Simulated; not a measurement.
# The (100) face of wurtzite AlN (16-atom slab): surface electronic structure, part 4 of 4

Aim: the bands that angle-resolved photoemission would see on the (100) face of wurtzite AlN (16-atom slab), and the vacuum level.

DFT, PBE, plane-wave PAW, scalar-relativistic; PAW set soft_1.

So far. Step 2 (The crystal that the slab is cut from): At this lattice the functional leaves a pressure of 3.6 GPa, which widens the bands against the functional's own equilibrium. Step 4 (Bands by layer): The largest force component on a free atom is 0.023 eV/Å, so the atoms are at rest for these settings too.

**10. Z+1 stand-in on atom 11**

System of this step: Al15SiN16. The cell holds 32 atoms: 15 Al, 16 N and 1 Si. Cell: a = 6.226 Å, b = 4.981 Å, c = 21.986 Å, α = 90.0°, β = 90.0°, γ = 90.0°. It derives from AlN. Regions: L1, 4 atoms (2 N and 2 Al); L2, 4 atoms (2 N and 2 Al); L3, 4 atoms (1 Si, 1 Al and 2 N); mid, 8 atoms (4 Al and 4 N); rest, 12 atoms (6 Al and 6 N). Vacuum lies along c.

The same swap on atom 11.

The input, input.yaml:

```yaml
crystal:
  lattice:
    - [6.226, 0.0, 0.0]
    - [0.0, 4.981, 0.0]
    - [0.0, 0.0, 21.98645694]
  atoms:
    - { symbol: Al, position: [0.5, 0.4777008099, 0.6950329059] }
    - { symbol: Al, position: [1.0, 0.4777008099, 0.6950329059] }
    - { symbol: "N", position: [0.5, 0.1245307879, 0.7042487641] }
    - { symbol: "N", position: [1.0, 0.1245307879, 0.7042487641] }
    - { symbol: Al, position: [0.25, 0.0101033215, 0.668031115] }
    - { symbol: Al, position: [0.75, 0.0101033215, 0.668031115] }
    - { symbol: "N", position: [0.25, 0.6270899344, 0.6654828157] }
    - { symbol: "N", position: [0.75, 0.6270899344, 0.6654828157] }
    - { symbol: "N", position: [0.25, 0.12, 0.581745385] }
    - { symbol: "N", position: [0.75, 0.12, 0.581745385] }
    - { symbol: Si, position: [0.25, 0.5, 0.581745385] }
    - { symbol: Al, position: [0.75, 0.5, 0.581745385] }
    - { symbol: Al, position: [0.5, 0.0, 0.540872693] }
    - { symbol: Al, position: [1.0, 0.0, 0.540872693] }
    - { symbol: "N", position: [0.5, 0.62, 0.540872693] }
    - { symbol: "N", position: [1.0, 0.62, 0.540872693] }
    - { symbol: Al, position: [0.5, 0.5, 0.459127307] }
    - { symbol: Al, position: [1.0, 0.5, 0.459127307] }
    - { symbol: "N", position: [0.5, 0.12, 0.459127307] }
    - { symbol: "N", position: [1.0, 0.12, 0.459127307] }
    - { symbol: Al, position: [0.25, 0.0, 0.418254615] }
    - { symbol: Al, position: [0.75, 0.0, 0.418254615] }
    - { symbol: "N", position: [0.25, 0.62, 0.418254615] }
    - { symbol: "N", position: [0.75, 0.62, 0.418254615] }
    - { symbol: Al, position: [0.25, 0.5101033215, 0.331968885] }
    - { symbol: Al, position: [0.75, 0.5101033215, 0.331968885] }
    - { symbol: "N", position: [0.25, 0.1270899344, 0.3345171843] }
    - { symbol: "N", position: [0.75, 0.1270899344, 0.3345171843] }
    - { symbol: "N", position: [0.5, 0.6245307879, 0.2957512359] }
    - { symbol: "N", position: [1.0, 0.6245307879, 0.2957512359] }
    - { symbol: Al, position: [0.5, -0.0222991901, 0.3049670941] }
    - { symbol: Al, position: [1.0, -0.0222991901, 0.3049670941] }
kpoints:
  mp_grid: { grid: [4, 6, 1] }
scf:
  occupations: { method: fermi_dirac, width: 0.02 }
  n_extra_bands: 15
hamiltonian:
  xc: pbe
  pseudopotentials: { kind: paw, paw: { folder: soft_1 } }
output:
  forces: true
  write_potential: true
  volumetric_format: []
efield:
  axis: 3
  dipole_correction: true
```

Launch:

```sh
dft run input.yaml --threads 4 --pin off --max-ram 14336MiB --backend cpu --events-out ev --progress --plain --runs-dir out
```

Numbers of over 12 decimals in the logs are rounded to 6 here.

Log:

```text
[...]
Crystal: 32 atoms, lattice volume = 681.838 Å³
Basis set: ecut = 420 eV, 13381 PW (Γ), exchange–correlation on 90×72×300 points (8 copies of the dense FFT grid, shifted against one another)
Bands: 80, of which v1, the nominal top of the filled ones, is band 65 counted from 1 (64 counted from 0)
Symmetry: 2 space group operations
[...]
k-point 0: bands = [... 61 lower, 0.4425, 0.5178, 0.5255, 3.0408, 3.6007, 4.3995, 4.4109, 4.8133, ... 11 higher]
  k-point 1: bands = [... 61 lower, 0.4676, 0.4969, 0.5678, 3.3821, 3.7935, 4.2051, 4.3421, 4.6302, ... 11 higher]
  k-point 2: bands = [... 61 lower, 0.4213, 0.5774, 0.6539, 3.7729, 4.0396, 4.0619, 4.3315, 4.5490, ... 11 higher]
  k-point 11: bands = [... 61 lower, 0.5879, 0.6368, 0.6409, 4.2914, 4.5641, 4.5889, 4.5903, 4.9696, ... 11 higher]
[key lines of the parts left out:]
SCF converged after 14 iterations
Free energy (F): -14875.139319 eV
Fermi energy:    3.784895 eV
Dipole field:    D = -0.024556 V/Å  (p = -0.092530 e·Å, saw-weighted, corrected)
Work function:   Φ+ = 3.4640 eV   Φ− = 2.9242 eV
```

The job ended after 62 s (4 threads of Intel Xeon at 2.50GHz (Skylake/Cascade Lake), shared host; peak memory 1.6 GiB; 3.8 min of CPU time).

Numbers from this step:

```yaml
free_energy: -14875.1393 eV
energy_at_zero_smearing: -14875.1366 eV
smearing_term_ts: 0.005396 eV
fermi_energy: 3.785 eV
```

**11. Shifts from the Z+1 runs**

An atom with a screened core hole acts like the next element, so the difference of two such total energies is the shift between the two sites; positive is more bound. Shifts count from the last listed atom of each element.

| atom | region | replaced by | shell meant | free energy (eV) | shift (eV) |
| --- | --- | --- | --- | --- | --- |
| N3 | layer 1 | O | 1s | -14962.590 | -1.28 |
| N7 | layer 2 | O | 1s | -14961.315 | -0.00 |
| N9 | layer 3 | O | 1s | -14961.310 | +0.00 |
| Al1 | layer 1 | Si | 2p | -14876.242 | -1.10 |
| Al5 | layer 2 | Si | 2p | -14876.015 | -0.88 |
| Al11 | layer 3 | Si | 2p | -14875.139 | +0.00 |

The stand-in's nearest image is 5.0 Å away. The method gives no absolute levels and the same shift for every shell of an atom.

**12. Outcome**

```yaml
ionisation_potential: 5.59 eV
electron_affinity_kohn_sham: 2.98 eV
states_held_at_the_top: -0.18 eV at X (46 % on each face); -2.10 eV at X (47 % on each face)
n_core_shifts_among_the_listed_atoms_from_the_last_listed_one: -1.28 to +0.00 eV
al_core_shifts_among_the_listed_atoms_from_the_last_listed_one: -1.10 to +0.00 eV
```

The valence top of the (100) face of wurtzite AlN (16-atom slab) lies 5.59 eV below the vacuum and the lowest empty level 2.98 eV. The gap on the path is indirect, from a point between X and Γ to Γ. 2 levels of weight over 0.3 between −3.0 and 3.0 eV at the labelled points keep to the outer layers (over 36 % in the top region, under 6 % in the middle), as surface states do (in so thin a slab a quantum-well level with a node in the middle can look the same); of these the nearest to the zero is at -0.18 eV (X). Core shifts by the Z+1 route: N -1.28 to +0.00 eV; Al -1.10 to +0.00 eV. Among the sites run, the most bound N 1s level is that of N9 (layer 3), tied with N7, bonded to 4 Al; the least bound, 1.28 eV shallower, that of N3 (layer 1), bonded to 3 Al. Electronegativity alone would give the other order, so something outweighs it here, such as the screening of the hole. Among the sites run, the most bound Al 2p level is that of Al11 (layer 3), bonded to 4 N; the least bound, 1.10 eV shallower, that of Al1 (layer 1), bonded to 3 N. That is the order that electronegative neighbours give as a rule, though screening of the hole enters too. At 21.2 eV the valence spectrum has its highest listed peaks within 10.8 eV at 0.1 eV (N 2p), 1.1 eV (N 2p), 2.5 eV (N 2p), 3.2 eV (N 2p) and 4.8 eV (N 2p). At 1486.7 eV the valence spectrum has its highest listed peaks within 13 eV at 4.8 eV (Al 3s) and 12.8 eV (N 2s). The shell named is the one with most of the intensity, cross sections included, not always the one with most states there. In the main run, from 1486.7 eV towards hard X-rays the Al 3s share grows by 12 points, as its cross section falls more slowly with photon energy than those of the shells it gains on. The slab's own atoms span 9.0 Å, so bulk bands appear as a few quantum-well levels, and states of the two faces can mix. The program warns of density or levels in the vacuum in some of these runs, so vacuum levels and energy differences can be a little off. The affinity uses the Kohn–Sham gap, which is too small, so the true affinity is lower and the true ionisation potential usually higher.

[Logs are printed without paths, hosts, clocks, repeated set-up lines and the standing remarks that a program may print on its own settings, such as how far it seeks lower states.]

[Hosts, paths, dates, database ids (printed as entryN), source tags and the programs' standing remarks are cut or masked in the printed files.]

[Maps of the electrostatic potential energy from the program leave out the sawtooth potential of an applied field or a dipole correction, so their vacuum need not be flat; work functions include it.]
